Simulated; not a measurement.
# Cost against accuracy in the optics of InP

Settings are changed, step by step, from a base run on InP. The cell comes from an older database entry, whose edges can differ from later determinations, mostly by under a per cent.

Main program and level: unnamed code; DFT, PBE, plane-wave PAW, default files, scalar-relativistic, independent-particle optical response without local fields.

Report form: the programs' logs are mostly left out.

The database entry behind the starting cell differs from later determinations by our own check (0.1 to 0.3 % short, probably kX units), so it need not match the best structure at ambient conditions.

## Step 1: The starting structure

The structure is cubic, space group F-43m (No. 216). Conventional cell: a = 5.861 Å, b = 5.861 Å, c = 5.861 Å, α = 90.00°, β = 90.00°, γ = 90.00°. In has 4 P at 2.54 Å nearest. Nearest to P lie 4 In at 2.54 Å. Farther neighbours are not listed.

## Step 2: Spectrum

With the density converged, the vertical transitions are summed over the zone.

input.yaml reads:

```yaml
crystal:
  lattice:
    - [0.0, 2.9305, 2.9305]
    - [2.9305, 0.0, 2.9305]
    - [2.9305, 2.9305, 0.0]
  atoms:
    - { symbol: In, position: [0.0, 0.0, 0.0] }
    - { symbol: P, position: [0.75, 0.75, 0.75] }
kpoints:
  mp_grid: { grid: [7, 7, 7] }
scf:
  occupations: { method: fixed }
hamiltonian:
  xc: pbe
  pseudopotentials: { kind: paw }
output:
  optics:
    e_range: [0, 14]
    de: 0.05
    sigma: 0.1
    nscf_kmesh: { grid: [8, 8, 8] }
    bands: { spectra_wanted_up_to: 14 }
```

Started as:

```
dft run input.yaml --threads 4 --pin off --max-ram 8192MiB --backend cpu --events-out ev --progress --plain --runs-dir out
```

It took 9.9 s on 4 threads of Intel Xeon at 2.50GHz (Skylake/Cascade Lake), shared host; peak memory 0.55 GiB; 35 s of CPU time.

Read-outs, printed or worked out from the files:

| Item | Value |
| --- | --- |
| electronic dielectric constant ε∞, mean over x, y and z (by symmetry where fewer were run) | 11.40 |
| absorption onset, first axis (α over 10⁴ cm⁻¹, or the direct gap if that lies higher) | 0.8228 eV |
| main peak of Im epsilon, first axis | 4.297 eV |
| photocurrent from vertical transitions in a film 500 nm thick on a perfect mirror (two passes), AM1.5G, no front reflection, all carriers collected | 54.07 mA/cm² |
| least direct gap on the mesh | 0.7148 eV |
| bands summed | 27 |
| spectra valid up to | 22.53 eV |
| program's estimate of the k-sum error in Im epsilon | 0.31 % |
| electrons in the f-sum | 10.57 |

Im ε, any direction against photon energy; read off at these points:

```tsv
photon energy (eV)	Im ε, any direction
0.500	5.8e-4
0.750	0.516
1.000	1.36
1.250	1.67
1.500	2.01
1.750	2.42
2.000	3.16
2.250	4.88
2.500	11.9
2.550	12.6
2.750	11.5
3.000	9.95
3.250	8.97
3.500	8.49
3.750	8.82
4.000	17.9
4.250	30.8
4.300	32.4
4.500	18.6
4.750	14.1
5.000	10.7
5.250	8.90
5.500	10.5
5.600	12.7
5.750	10.7
6.000	8.04
6.250	6.39
6.500	5.22
6.750	4.36
7.000	3.73
7.250	3.27
7.500	3.01
7.750	2.63
8.000	2.23
8.250	2.48
8.500	2.02
8.750	1.73
9.000	1.35
9.250	1.38
9.500	1.40
9.750	1.26
10.000	1.14
10.250	0.950
10.500	0.830
10.750	0.690
11.000	0.603
11.250	0.616
11.500	0.556
11.750	0.485
12.000	0.461
12.250	0.469
12.500	0.448
12.750	0.438
13.000	0.428
13.250	0.321
13.500	0.268
13.750	0.231
14.000	0.212
```

The most distinct maxima of the Im ε, any direction lie at 2.55, 4.30 and 5.60 eV, the highest at 4.3 eV. 

## Step 3: Scissors of 0.4 eV

A scissors shift moves all empty bands up rigidly, as a cheap stand-in for the quasiparticle correction.

Changes to input.yaml since step 2:

```diff
@@ -20,2 +20,3 @@
     sigma: 0.1
+    scissors: 0.4
     nscf_kmesh: { grid: [8, 8, 8] }
```

Elapsed: 12 s, on 4 threads; peak memory 0.54 GiB.

This step gave:

| Quantity | Value |
| --- | --- |
| electronic dielectric constant ε∞, mean over x, y and z (by symmetry where fewer were run) | 10.29 |
| absorption onset, first axis (α over 10⁴ cm⁻¹, or the direct gap if that lies higher) | 1.165 eV |
| main peak of Im epsilon, first axis | 4.697 eV |
| photocurrent from vertical transitions in a film 500 nm thick on a perfect mirror (two passes), AM1.5G, no front reflection, all carriers collected | 40.96 mA/cm² |
| least direct gap on the mesh | 1.115 eV |
| bands summed | 26 |
| spectra valid up to | 22.28 eV |
| electrons in the f-sum | 10.34 |

The Im ε has structure finer than the step of the table below, so its rows give means over 0.5 eV, whole bins alone (the curve runs from 0 to 14 eV). Peaks (eV: height): base run 2.55: 12.6, 4.30: 32.4, 5.60: 12.7; scissors of 0.4 eV 2.95: 12.6, 4.70: 32.4, 6.00: 12.7.

The runs together. Table of Im ε by photon energy; means over each step:

```tsv
photon energy (eV)	base run	scissors of 0.4 eV
0.5	0.0668	0
1.0	1.27	0.216
1.5	2.01	1.46
2.0	3.29	2.17
2.5	10.1	3.95
3.0	10.0	11.1
3.5	8.61	9.58
4.0	17.9	8.75
4.5	21.3	22.3
5.0	11.0	17.7
5.5	10.6	10.1
6.0	8.17	10.8
6.5	5.27	7.41
7.0	3.76	4.89
7.5	2.99	3.56
8.0	2.39	2.85
8.5	2.06	2.36
9.0	1.44	1.91
9.5	1.36	1.39
10.0	1.13	1.33
10.5	0.823	1.06
11.0	0.620	0.772
11.5	0.559	0.611
12.0	0.467	0.530
12.5	0.450	0.465
13.0	0.406	0.445
13.5	0.271	0.380
```

ε∞ goes from 11.4 to 10.3, the least direct gap goes from 0.715 to 1.11 eV, the onset goes from 0.823 to 1.16 eV and the main peak goes from 4.30 to 4.70 eV, at about the same cost.

## Step 4: Scissors of 0.8 eV

Changes to input.yaml since step 3:

```diff
@@ -20,3 +20,3 @@
     sigma: 0.1
-    scissors: 0.4
+    scissors: 0.8
     nscf_kmesh: { grid: [8, 8, 8] }
```

The job ended after 12 s (4 threads; peak memory 0.55 GiB).

Numbers from this step:

| Property | Result |
| --- | --- |
| electronic dielectric constant ε∞, mean over x, y and z (by symmetry where fewer were run) | 9.439 |
| absorption onset, first axis (α over 10⁴ cm⁻¹, or the direct gap if that lies higher) | 1.534 eV |
| main peak of Im epsilon, first axis | 5.097 eV |
| photocurrent from vertical transitions in a film 500 nm thick on a perfect mirror (two passes), AM1.5G, no front reflection, all carriers collected | 27.10 mA/cm² |
| least direct gap on the mesh | 1.515 eV |
| spectra valid up to | 22.68 eV |

The Im ε has structure finer than the step of the table below, so its rows give means over 0.5 eV, whole bins alone (the curve runs from 0 to 14 eV). Peaks (eV: height): base run 2.55: 12.6, 4.30: 32.4, 5.60: 12.7; scissors of 0.8 eV 3.35: 12.5, 5.10: 32.4, 6.40: 12.7.

The runs together. Table of Im ε by photon energy; means over each step:

```tsv
photon energy (eV)	base run	scissors of 0.8 eV
0.5	0.0668	0
1.0	1.27	0
1.5	2.01	0.439
2.0	3.29	1.61
2.5	10.1	2.36
3.0	10.0	5.10
3.5	8.61	11.5
4.0	17.9	9.21
4.5	21.3	9.56
5.0	11.0	25.0
5.5	10.6	14.9
6.0	8.17	9.51
6.5	5.27	10.7
7.0	3.76	6.77
7.5	2.99	4.55
8.0	2.39	3.38
8.5	2.06	2.70
9.0	1.44	2.34
9.5	1.36	1.76
10.0	1.13	1.38
10.5	0.823	1.29
11.0	0.620	0.996
11.5	0.559	0.723
12.0	0.467	0.607
12.5	0.450	0.503
13.0	0.406	0.463
13.5	0.271	0.442
```

ε∞ goes from 11.4 to 9.44, the least direct gap goes from 0.715 to 1.51 eV, the onset goes from 0.823 to 1.53 eV and the main peak goes from 4.30 to 5.10 eV, at about the same cost.

## Step 5: Scissors of 1.2 eV

The gap is opened by hand; the transitions move up and the static response falls.

Changes to input.yaml since step 4:

```diff
@@ -20,3 +20,3 @@
     sigma: 0.1
-    scissors: 0.8
+    scissors: 1.2
     nscf_kmesh: { grid: [8, 8, 8] }
```

The job ended after 11 s (4 threads; peak memory 0.54 GiB; 38 s of CPU time).

Read-outs, printed or worked out from the files:

* electronic dielectric constant ε∞, mean over x, y and z (by symmetry where fewer were run): 8.755
* absorption onset, first axis (α over 10⁴ cm⁻¹, or the direct gap if that lies higher): 1.915 eV
* main peak of Im epsilon, first axis: 5.497 eV
* photocurrent from vertical transitions in a film 500 nm thick on a perfect mirror (two passes), AM1.5G, no front reflection, all carriers collected: 15.99 mA/cm²
* least direct gap on the mesh: 1.915 eV
* bands summed: 25
* spectra valid up to: 22.71 eV
* electrons in the f-sum: 10.10

The Im ε has structure finer than the step of the table below, so its rows give means over 0.5 eV, whole bins alone (the curve runs from 0 to 14 eV). Peaks (eV: height): base run 2.55: 12.6, 4.30: 32.4, 5.60: 12.7; scissors of 1.2 eV 3.75: 12.5, 5.50: 32.4, 6.80: 12.7.

The runs together. The Im ε by photon energy; means over each step:

```tsv
photon energy (eV)	base run	scissors of 1.2 eV
0.5	0.0668	0
1.0	1.27	0
1.5	2.01	3.1e-4
2.0	3.29	0.707
2.5	10.1	1.74
3.0	10.0	2.59
3.5	8.61	6.80
4.0	17.9	11.2
4.5	21.3	8.92
5.0	11.0	11.4
5.5	10.6	25.2
6.0	8.17	13.3
6.5	5.27	9.49
7.0	3.76	10.2
7.5	2.99	6.20
8.0	2.39	4.26
8.5	2.06	3.24
9.0	1.44	2.55
9.5	1.36	2.29
10.0	1.13	1.63
10.5	0.823	1.38
11.0	0.620	1.24
11.5	0.559	0.934
12.0	0.467	0.678
12.5	0.450	0.597
13.0	0.406	0.484
13.5	0.271	0.460
```

ε∞ goes from 11.4 to 8.76, the least direct gap goes from 0.715 to 1.91 eV, the onset goes from 0.823 to 1.91 eV and the main peak goes from 4.30 to 5.50 eV, at about the same cost.

## Step 6: Scissors of 1.6 eV

Changes to input.yaml since step 5:

```diff
@@ -20,3 +20,3 @@
     sigma: 0.1
-    scissors: 1.2
+    scissors: 1.6
     nscf_kmesh: { grid: [8, 8, 8] }
```

It took 12 s on 4 threads; peak memory 0.54 GiB; 40 s of CPU time.

Numbers from this step:

```
electronic dielectric constant ε∞, mean over x, y and z (by symmetry where fewer were run)                                                          : 8.186
absorption onset, first axis (α over 10⁴ cm⁻¹, or the direct gap if that lies higher)                                                               : 2.315 eV
main peak of Im epsilon, first axis                                                                                                                 : 5.897 eV
photocurrent from vertical transitions in a film 500 nm thick on a perfect mirror (two passes), AM1.5G, no front reflection, all carriers collected : 8.484 mA/cm²
least direct gap on the mesh                                                                                                                        : 2.315 eV
spectra valid up to                                                                                                                                 : 23.11 eV
```

The runs together. The Im ε by photon energy; read off at these points:

```tsv
photon energy (eV)	base run	scissors of 1.6 eV
0.500	5.8e-4	0
0.750	0.516	0
1.000	1.36	0
1.250	1.67	0
1.500	2.01	0
1.750	2.42	0
2.000	3.16	0
2.250	4.88	0.104
2.500	11.9	1.12
2.550	12.6	1.26
2.750	11.5	1.57
3.000	9.95	1.85
3.250	8.97	2.23
3.500	8.49	2.78
3.750	8.82	3.94
4.000	17.9	8.50
4.250	30.8	12.2
4.300	32.4	11.8
4.500	18.6	10.5
4.750	14.1	9.30
5.000	10.7	8.62
5.250	8.90	8.51
5.500	10.5	12.5
5.600	12.7	17.9
5.750	10.7	24.3
5.900	8.86	32.4
6.000	8.04	26.0
6.250	6.39	14.8
6.500	5.22	12.0
6.750	4.36	9.35
7.000	3.73	9.07
7.250	3.27	12.7
7.500	3.01	8.86
7.750	2.63	6.99
8.000	2.23	5.64
8.250	2.48	4.67
8.500	2.02	3.96
8.750	1.73	3.44
9.000	1.35	3.09
9.250	1.38	2.83
9.500	1.40	2.34
9.750	1.26	2.46
10.000	1.14	2.20
10.250	0.950	1.84
10.500	0.830	1.47
10.750	0.690	1.35
11.000	0.603	1.43
11.250	0.616	1.28
11.500	0.556	1.21
11.750	0.485	1.02
12.000	0.461	0.874
12.250	0.469	0.744
12.500	0.448	0.626
12.750	0.438	0.599
13.000	0.428	0.606
13.250	0.321	0.505
13.500	0.268	0.466
13.750	0.231	0.465
14.000	0.212	0.457
```

ε∞ goes from 11.4 to 8.19, the least direct gap goes from 0.715 to 2.31 eV, the onset goes from 0.823 to 2.31 eV and the main peak goes from 4.30 to 5.90 eV, at about the same cost.

## Step 7: Scissors of 2 eV

Changes to input.yaml since step 6:

```diff
@@ -20,3 +20,3 @@
     sigma: 0.1
-    scissors: 1.6
+    scissors: 2.0
     nscf_kmesh: { grid: [8, 8, 8] }
```

Elapsed: 11 s, on 4 threads; peak memory 0.54 GiB.

Numbers from this step:

```
electronic dielectric constant ε∞, mean over x, y and z (by symmetry where fewer were run)                                                          : 7.704
absorption onset, first axis (α over 10⁴ cm⁻¹, or the direct gap if that lies higher)                                                               : 2.715 eV
main peak of Im epsilon, first axis                                                                                                                 : 6.297 eV
photocurrent from vertical transitions in a film 500 nm thick on a perfect mirror (two passes), AM1.5G, no front reflection, all carriers collected : 3.756 mA/cm²
least direct gap on the mesh                                                                                                                        : 2.715 eV
bands summed                                                                                                                                        : 24
spectra valid up to                                                                                                                                 : 22.09 eV
electrons in the f-sum                                                                                                                              : 9.930
```

The Im ε has structure finer than the step of the table below, so its rows give means over 0.5 eV, whole bins alone (the curve runs from 0 to 14 eV). Peaks (eV: height): base run 2.55: 12.6, 4.30: 32.4, 5.60: 12.7; scissors of 2 eV 4.55: 12.5, 6.30: 32.4, 7.60: 12.7.

The runs together. Im ε against photon energy; means over each step:

```tsv
photon energy (eV)	base run	scissors of 2 eV
0.5	0.0668	0
1.0	1.27	0
1.5	2.01	0
2.0	3.29	0
2.5	10.1	0.0663
3.0	10.0	1.26
3.5	8.61	2.01
4.0	17.9	3.30
4.5	21.3	10.1
5.0	11.0	10.0
5.5	10.6	8.62
6.0	8.17	17.9
6.5	5.27	21.3
7.0	3.76	11.0
7.5	2.99	10.6
8.0	2.39	8.17
8.5	2.06	5.27
9.0	1.44	3.76
9.5	1.36	2.99
10.0	1.13	2.39
10.5	0.823	2.06
11.0	0.620	1.44
11.5	0.559	1.36
12.0	0.467	1.13
12.5	0.450	0.823
13.0	0.406	0.620
13.5	0.271	0.559
```

ε∞ goes from 11.4 to 7.70, the least direct gap goes from 0.715 to 2.71 eV, the onset goes from 0.823 to 2.71 eV and the main peak goes from 4.30 to 6.30 eV, at about the same cost.

## Step 8: Runs side by side

Times are for 4 threads of Intel Xeon at 2.50GHz (Skylake/Cascade Lake), shared host. The runs compared:

```tsv
no.	run	least direct gap on the mesh (eV)	absorption onset, first axis (α over 10⁴ cm⁻¹, or the direct gap if that lies higher) (eV)	electronic dielectric constant ε∞, mean over x, y and z (by symmetry where fewer were run)	main peak of Im epsilon, first axis (eV)	time	memory (GiB)
1	spectrum	0.7148	0.8228	11.40	4.297	9.9 s	0.55
2	scissors of 0.4 eV	1.115	1.165	10.29	4.697	12 s	0.54
3	scissors of 0.8 eV	1.515	1.534	9.439	5.097	12 s	0.55
4	scissors of 1.2 eV	1.915	1.915	8.755	5.497	11 s	0.54
5	scissors of 1.6 eV	2.315	2.315	8.186	5.897	12 s	0.54
6	scissors of 2 eV	2.715	2.715	7.704	6.297	11 s	0.54
```

## Step 9: Outcome

| Property | Result |
| --- | --- |
| electronic dielectric constant ε∞, mean over x, y and z (by symmetry where fewer were run) (independent particles) | 11.4 |
| absorption onset, first axis (α over 10⁴ cm⁻¹, or the direct gap if that lies higher) | 0.823 eV |
| main peak of Im epsilon, first axis | 4.30 eV |
| photocurrent from vertical transitions in a film 500 nm thick on a perfect mirror (two passes), AM1.5G, no front reflection, all carriers collected | 54.1 mA/cm² |

What this shows: ε∞ moves most in “scissors of 2 eV” (-32 %), “scissors of 1.6 eV” (-28 %) and “scissors of 1.2 eV” (-23 %). The absorption coefficient passes 10⁴ cm⁻¹ at 0.82 eV, in the infrared, so it absorbs across the visible. Across the runs of step 8 the least direct gap on the mesh runs from 0.715 eV (spectrum) to 2.71 eV (scissors of 2 eV). Excitons and phonon-assisted transitions are missing, and so are local fields; PBE gaps are as a rule too small, which pulls the onset down and ε∞ up. In the base run ε includes the program's bounded estimate of what the bands above those summed add. Spin-orbit coupling is left out although heavy atoms are present.

[Logs are printed without paths, hosts, clocks, repeated set-up lines and the standing remarks that a program may print on its own settings, such as how far it seeks lower states.]

[Hosts, paths, dates, database ids (printed as entryN), source tags and the programs' standing remarks are cut or masked in the printed files.]
